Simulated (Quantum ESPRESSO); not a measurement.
# Bands by layer and vacuum level of monolayer T-SnSe2, strain +1 %, part 2 of 5

Aim: the bands that angle-resolved photoemission would see on monolayer T-SnSe2, strain +1 %, and the vacuum level. Spin–orbit coupling is left out of the bands unless a step names it.

Quantum ESPRESSO 7.5; DFT, PBEsol, plane waves, ultrasoft GBRV pseudopotentials, scalar-relativistic.

So far: The starting structure; Projected DOS and spectra.

## 3. Relaxing the atoms

System of this step: SnSe2. The cell holds 3 atoms: 2 Se and 1 Sn. Cell: a = 3.849 Å, b = 3.849 Å, c = 18.056 Å, α = 90.0°, β = 90.0°, γ = 120.0°. It derives from SnSe2. How the cell was made: sheets cut from a layered crystal; 1 sheet; biaxial strain (%): 1. Regions: L1, 1 atom (1 Se); L2, 1 atom (1 Sn); L3, 1 atom (1 Se). Vacuum lies along c.

The cut or typed positions aren't at rest, and spectra shift with geometry, so the relaxation comes first. A dispersion term is on.

relax.in

```
&control
  calculation = 'relax'
  prefix = 'pes'
  outdir = './tmp'
  pseudo_dir = './pp'
  tprnfor = .true.
  nstep = 45
  forc_conv_thr = 0.00117
/
&system
  ibrav = 0
  nat = 3
  ntyp = 2
  ecutwfc = 40.0
  ecutrho = 200.0
  occupations = 'smearing'
  nbnd = 21
  smearing = 'fd'
  degauss = 0.00147
  vdw_corr = 'dft-d3'
  dftd3_version = 4
/
&electrons
  conv_thr = 1.8e-08
  mixing_beta = 0.3
  electron_maxstep = 120
  mixing_mode = 'local-TF'
/
&ions
/
ATOMIC_SPECIES
Se 78.9710 se_pbesol_v1.uspp.F.UPF
Sn 118.7100 sn_pbesol_v1.4.uspp.F.UPF
CELL_PARAMETERS angstrom
 3.849110000 0.000000000 0.000000000
 -1.924555000 3.333427042 0.000000000
 0.000000000 0.000000000 18.055728000
ATOMIC_POSITIONS crystal
Se 0.333333333 0.666666667 0.584619352
Sn 0.000000000 0.000000000 0.500000000
Se 0.666666667 0.333333333 0.415380648
K_POINTS automatic
6 6 1 0 0 0
```

Command:

```bash
OMP_NUM_THREADS=1 mpirun -n 4 pw.x -nk 4 -in relax.in > relax.out
```

What it wrote:

```text
[banner, memory and clock lines left out]
Program PWSCF v.7.5 starts

          URL

     Message from routine setup:
     using ibrav=0 with symmetry is DISCOURAGED, use correct ibrav instead

     G-vector sticks info

     bravais-lattice index     =            0
     lattice parameter (alat)  =       7.2738  a.u.
     unit-cell volume          =    1563.3740 (a.u.)^3
     number of atoms/cell      =            3
     number of atomic types    =            2
     number of electrons       =        26.00
     number of Kohn-Sham states=           21
     kinetic-energy cutoff     =      40.0000  Ry
     charge density cutoff     =     200.0000  Ry
     scf convergence threshold =      1.8E-08
     mixing beta               =       0.3000
     number of iterations used =            8  local-TF  mixing
     energy convergence thresh.=      1.0E-04
     force convergence thresh. =      1.2E-03
     Exchange-correlation= SLA  PW   PSX  PSC
                           (   1   4  10   8   0   0   0)
     nstep                     =           45

     celldm(1)=   7.273764  celldm(2)=   0.000000  celldm(3)=   0.000000
     celldm(4)=   0.000000  celldm(5)=   0.000000  celldm(6)=   0.000000

     crystal axes: (cart. coord. in units of alat)
               a(1) = (   1.000000   0.000000   0.000000 )
               a(2) = (  -0.500000   0.866025   0.000000 )
               a(3) = (   0.000000   0.000000   4.690884 )

     reciprocal axes: (cart. coord. in units 2 pi/alat)
               b(1) = (  1.000000  0.577350 -0.000000 )
               b(2) = (  0.000000  1.154701  0.000000 )
               b(3) = (  0.000000 -0.000000  0.213179 )

     PseudoPot. # 1 for Se read from file:
     ./pp/se_pbesol_v1.uspp.F.UPF
     Pseudo is Ultrasoft + core correction, Zval =  6.0
     Generated by new atomic code, or converted to UPF format
     Using radial grid of  877 points,  6 beta functions with:
                l(1) =   0
                l(2) =   0
                l(3) =   1
                l(4) =   1
                l(5) =   2
                l(6) =   2
     Q(r) pseudized with  8 coefficients,  rinner =    1.300   1.300   1.300
                                                       1.300   1.300

     PseudoPot. # 2 for Sn read from file:
     ./pp/sn_pbesol_v1.4.uspp.F.UPF
     Pseudo is Ultrasoft + core correction, Zval = 14.0
     Generated by new atomic code, or converted to UPF format
     Using radial grid of  891 points,  6 beta functions with:
                l(1) =   0
                l(2) =   0
                l(3) =   1
                l(4) =   1
                l(5) =   2
                l(6) =   2
     Q(r) pseudized with  8 coefficients,  rinner =    1.350   1.350   1.350
                                                       1.350   1.350

     atomic species   valence    mass     pseudopotential
     Se                6.00    78.97100     Se( 1.00)
     Sn               14.00   118.71000     Sn( 1.00)

     12 Sym. Ops., with inversion, found

   Cartesian axes

     site n.     atom                  positions (alat units)
         1        Se     tau(   1) = (  -0.0000000   0.5773503   2.7423815  )
         2        Sn     tau(   2) = (   0.0000000   0.0000000   2.3454419  )
         3        Se     tau(   3) = (   0.5000000   0.2886751   1.9485024  )

     DFT-D3 Dispersion Correction (3-body terms):
       Reference C6 values for interpolation:

         atom   Coordination number   C6
         Se         0.000           427.35
         Se         0.990           427.57
         Se         1.981           421.05
         Sn         0.000          1255.14
         Sn         0.951          1084.09
         Sn         1.950          1010.83
         Sn         2.926           818.29
         Sn         3.912           672.20

       Values used:

         atom   Coordination number  R0_AB[au]  C6      C8
         Se         3.041            3.332    421.05  29958.36
         Sn         6.346            3.957    672.20  84369.06
         Se         3.041            3.332    421.05  29958.36

         Molecular C6 ( Ry / a.u.^6 ) =      4481.92

     number of k points=     7  Fermi-Dirac smearing, width (Ry)=  0.0015
                       cart. coord. in units 2pi/alat
        k(    1) = (   0.0000000   0.0000000   0.0000000), wk =   0.0555556
        k(    2) = (   0.0000000   0.1924501   0.0000000), wk =   0.3333333
        k(    3) = (   0.0000000   0.3849002   0.0000000), wk =   0.3333333
        k(    4) = (   0.0000000  -0.5773503   0.0000000), wk =   0.1666667
        k(    5) = (   0.1666667   0.2886751   0.0000000), wk =   0.3333333
        k(    6) = (   0.1666667   0.4811252   0.0000000), wk =   0.6666667
        k(    7) = (   0.3333333   0.5773503   0.0000000), wk =   0.1111111

     Dense  grid:    74733 G-vectors     FFT dimensions: (  36,  36, 160)

     Smooth grid:    53531 G-vectors     FFT dimensions: (  30,  30, 144)

     Initial potential from superposition of free atoms

     starting charge      24.9998, renormalised to      26.0000

     negative rho (up, down):  2.316E-04 0.000E+00
     Starting wfcs are   17 randomized atomic wfcs +    4 random wfcs

     per-process dynamical memory:    61.3 Mb

     Self-consistent Calculation

     iteration #  1     ecut=    40.00 Ry     beta= 0.30
     Davidson diagonalization with overlap
     ethr =  1.00E-02,  avg # of iterations = 10.6

     negative rho (up, down):  1.459E-04 0.000E+00

     total energy              =    -245.75244598 Ry
     estimated scf accuracy    <       0.48389924 Ry

     iteration #  2     ecut=    40.00 Ry     beta= 0.30
     Davidson diagonalization with overlap
     ethr =  1.86E-03,  avg # of iterations =  1.3

     negative rho (up, down):  1.967E-04 0.000E+00

     total energy              =    -245.55629105 Ry
     estimated scf accuracy    <       0.31333169 Ry

     iteration #  3     ecut=    40.00 Ry     beta= 0.30
     Davidson diagonalization with overlap
     ethr =  1.21E-03,  avg # of iterations =  2.6

     negative rho (up, down):  2.475E-04 0.000E+00

     total energy              =    -245.63027171 Ry
     estimated scf accuracy    <       0.00843278 Ry

     iteration #  4     ecut=    40.00 Ry     beta= 0.30
     Davidson diagonalization with overlap
     ethr =  3.24E-05,  avg # of iterations =  8.3

     negative rho (up, down):  1.251E-03 0.000E+00

     total energy              =    -245.62909888 Ry
     estimated scf accuracy    <       0.00414673 Ry

     iteration #  5     ecut=    40.00 Ry     beta= 0.30
     Davidson diagonalization with overlap
[...]
k = 0.3333 0.5774 0.0000 (  6675 PWs)   bands (ev):

[...]
4.7548   6.0538   6.6900   6.6900   6.8379

     the Fermi energy is    -1.5376 ev

!    total energy              =    -245.63003216 Ry
[...]
smearing contrib. (-TS)   =      -0.00000000 Ry
     internal energy E=F+TS    =    -245.63003216 Ry

     The total energy is F=E-TS. E is the sum of the following terms:
     one-electron contribution =    -689.07757228 Ry
     hartree contribution      =     351.55981175 Ry
     xc contribution           =    -101.39878008 Ry
     ewald contribution        =     193.33074685 Ry
     DFT-D3 Dispersion         =      -0.04423839 Ry

     convergence has been achieved in   9 iterations

[...]
Forces acting on atoms (cartesian axes, Ry/au):

     atom    1 type  1   force =    -0.00000000    0.00000000    0.00355915
     atom    2 type  2   force =     0.00000000    0.00000000    0.00000000
     atom    3 type  1   force =     0.00000000    0.00000000   -0.00355915

     Total force =     0.005033     Total SCF correction =     0.000007
     Energy error            =      2.8E-04 Ry
     Gradient error          =      3.6E-03 Ry/Bohr

     number of scf cycles    =   4
     number of bfgs steps    =   3

     energy             old  =    -245.6297519770 Ry
     energy             new  =    -245.6300321576 Ry

     CASE: energy            _new < energy            _old

     new trust radius        =       0.0178864077 bohr
     new conv_thr            =       0.0000000005 Ry

ATOMIC_POSITIONS (crystal)
Se               0.3333333330        0.6666666670        0.5867217043
Sn               0.0000000000        0.0000000000        0.5000000000
Se               0.6666666670        0.3333333330        0.4132782957

     XML data file
     NEW-OLD atomic charge density approx. for the potential

[...]
per-process dynamical memory:    65.7 Mb

     Self-consistent Calculation

[...]
Threshold (ethr) on eigenvalues was too large:
     Diagonalizing with lowered threshold

[...]
total energy              =    -245.63009849 Ry
[...]
iteration #  2     ecut=    40.00 Ry     beta= 0.30
     Davidson diagonalization with overlap
     ethr =  4.04E-08,  avg # of iterations =  1.0

[...]
total energy              =    -245.63009569 Ry
     estimated scf accuracy    <       0.00000641 Ry

     iteration #  3     ecut=    40.00 Ry     beta= 0.30
     Davidson diagonalization with overlap
     ethr =  2.47E-08,  avg # of iterations =  2.0

     negative rho (up, down):  3.335E-04 0.000E+00

     total energy              =    -245.63009649 Ry
     estimated scf accuracy    <       0.00000018 Ry

     iteration #  4     ecut=    40.00 Ry     beta= 0.30
     Davidson diagonalization with overlap
     ethr =  6.77E-10,  avg # of iterations =  5.9

     negative rho (up, down):  3.325E-04 0.000E+00

     total energy              =    -245.63009664 Ry
     estimated scf accuracy    <       0.00000007 Ry

     iteration #  5     ecut=    40.00 Ry     beta= 0.30
     Davidson diagonalization with overlap
     ethr =  2.59E-10,  avg # of iterations =  1.9

     negative rho (up, down):  3.352E-04 0.000E+00

     total energy              =    -245.63009664 Ry
     estimated scf accuracy    <       0.00000003 Ry

     iteration #  6     ecut=    40.00 Ry     beta= 0.30
     Davidson diagonalization with overlap
     ethr =  1.09E-10,  avg # of iterations =  1.6

     negative rho (up, down):  3.433E-04 0.000E+00

     total energy              =    -245.63009663 Ry
     estimated scf accuracy    <       0.00000002 Ry

     iteration #  7     ecut=    40.00 Ry     beta= 0.30
     Davidson diagonalization with overlap
     ethr =  6.27E-11,  avg # of iterations =  4.0

     negative rho (up, down):  3.458E-04 0.000E+00

     total energy              =    -245.63009661 Ry
     estimated scf accuracy    <          3.2E-09 Ry

     iteration #  8     ecut=    40.00 Ry     beta= 0.30
     Davidson diagonalization with overlap
     ethr =  1.25E-11,  avg # of iterations =  4.1

     negative rho (up, down):  3.517E-04 0.000E+00

     total energy              =    -245.63009660 Ry
     estimated scf accuracy    <          1.2E-09 Ry

     iteration #  9     ecut=    40.00 Ry     beta= 0.30
     Davidson diagonalization with overlap
     ethr =  4.68E-12,  avg # of iterations =  2.6

     negative rho (up, down):  3.535E-04 0.000E+00

     End of self-consistent calculation

          k = 0.0000 0.0000 0.0000 (  6711 PWs)   bands (ev):

[...]
2.6149   3.6772   3.9195   4.7201   6.0433

          k = 0.0000 0.1925 0.0000 (  6685 PWs)   bands (ev):

[...]
3.1860   4.0730   4.2305   5.2034   5.4063

          k = 0.0000 0.3849 0.0000 (  6667 PWs)   bands (ev):

[...]
3.8180   4.4465   5.0545   5.5620   6.1584

          k = 0.0000-0.5774 0.0000 (  6692 PWs)   bands (ev):

   -23.0143 -22.9447 -22.9392 -22.8971 -22.8971 -13.9260 -13.5153  -8.9620
    -6.3089  -4.2113  -4.1623  -2.5647  -2.2462  -1.1379   2.1270   3.6253
     3.7324   3.9038   6.7100   6.7567   6.9794

          k = 0.1667 0.2887 0.0000 (  6671 PWs)   bands (ev):

   -22.9882 -22.9533 -22.9279 -22.9191 -22.9048 -14.7029 -13.6268  -8.0405
    -5.0651  -4.7223  -3.3587  -2.8324  -2.3461   0.2719   2.7300   3.2167
     3.6801   4.6166   4.9226   5.4187   5.7669

          k = 0.1667 0.4811 0.0000 (  6675 PWs)   bands (ev):

   -23.0009 -22.9555 -22.9313 -22.9079 -22.8971 -13.9909 -13.4510  -8.8460
    -5.9748  -4.9892  -4.3053  -2.8970  -2.3905  -0.2124   3.0851   3.4249
     3.9765   4.5495   6.0429   6.5535   6.9317

          k = 0.3333 0.5774 0.0000 (  6675 PWs)   bands (ev):

   -22.9799 -22.9799 -22.9162 -22.9162 -22.9005 -13.5460 -13.5460  -9.1022
    -5.5810  -5.5810  -5.1801  -2.6981  -2.6981  -0.0123   3.4581   3.4581
     4.7263   6.0860   6.7111   6.7111   6.8469

     the Fermi energy is    -1.5320 ev

!    total energy              =    -245.63009658 Ry
     estimated scf accuracy    <          1.2E-10 Ry
     smearing contrib. (-TS)   =      -0.00000000 Ry
     internal energy E=F+TS    =    -245.63009658 Ry

     The total energy is F=E-TS. E is the sum of the following terms:
     one-electron contribution =    -687.50819040 Ry
     hartree contribution      =     350.78174533 Ry
     xc contribution           =    -101.38872411 Ry
     ewald contribution        =     192.52924745 Ry
     DFT-D3 Dispersion         =      -0.04417485 Ry

     convergence has been achieved in   9 iterations

     negative rho (up, down):  3.535E-04 0.000E+00

     Forces acting on atoms (cartesian axes, Ry/au):

     atom    1 type  1   force =    -0.00000000   -0.00000000    0.00004593
     atom    2 type  2   force =     0.00000000    0.00000000    0.00000000
     atom    3 type  1   force =     0.00000000    0.00000000   -0.00004593

     Total force =     0.000065     Total SCF correction =     0.000007
     SCF correction compared to forces is large: reduce conv_thr to get better values
     Energy error            =      6.4E-05 Ry
     Gradient error          =      4.6E-05 Ry/Bohr

     bfgs converged in   5 scf cycles and   4 bfgs steps
     (criteria: energy <  1.0E-04 Ry, force <  1.2E-03 Ry/Bohr)

     End of BFGS Geometry Optimization

     Final energy             =    -245.6300965849 Ry

     File ./tmp/pes.bfgs deleted, as requested
Begin final coordinates

ATOMIC_POSITIONS (crystal)
Se               0.3333333330        0.6666666670        0.5867217043
Sn               0.0000000000        0.0000000000        0.5000000000
Se               0.6666666670        0.3333333330        0.4132782957
End final coordinates

     XML data file, charge density, pseudopotentials, collected wavefunctions

                                        0.00s GPU  (     449 calls)
```

It took 50 s on 4 MPI ranks of Arm Neoverse V2, shared host.

Relaxation path:

```
step  energy less that of the first step (eV)  largest force (eV/Å)
   1                                   0.0000                0.3692
   2                                  -0.0050                0.2941
   3                                  -0.0093                0.2127
   4                                  -0.0131                0.0915
   5                                  -0.0140                0.0012
```

The atoms that moved most (Å):

| atom | dx | dy | dz | length |
| --- | --- | --- | --- | --- |
| Se3 | 0.000 | 0.000 | -0.038 | 0.038 |
| Se1 | 0.000 | 0.000 | 0.038 | 0.038 |

Final coordinates:

```xyz
3
Lattice="3.8491 0.0000 0.0000 -1.9246 3.3334 0.0000 0.0000 0.0000 18.0557" Properties=species:S:1:pos:R:3
Se    0.0000    2.2223   10.5937
Sn    0.0000    0.0000    9.0279
Se    1.9246    1.1111    7.4620
```

Numbers from this step:

| Quantity | Value |
| --- | --- |
| free energy | -3341.9677 eV |
| Fermi energy | -1.532 eV |
| gap on the k-mesh | 0.8028 eV |

The relaxation ends 4.7 meV an atom lower, with a largest force of 0.0012 eV/Å.

(Part 2 of 5 ends here.)

[Logs are printed without paths, hosts, clocks, repeated set-up lines and the standing remarks that a program may print on its own settings, such as how far it seeks lower states.]

[Hosts, paths, dates, database ids (printed as entryN), source tags and the programs' standing remarks are cut or masked in the printed files.]

[Maps of the electrostatic potential energy from the unnamed code leave out the sawtooth potential of an applied field or a dipole correction, so their vacuum need not be flat; work functions include it.]
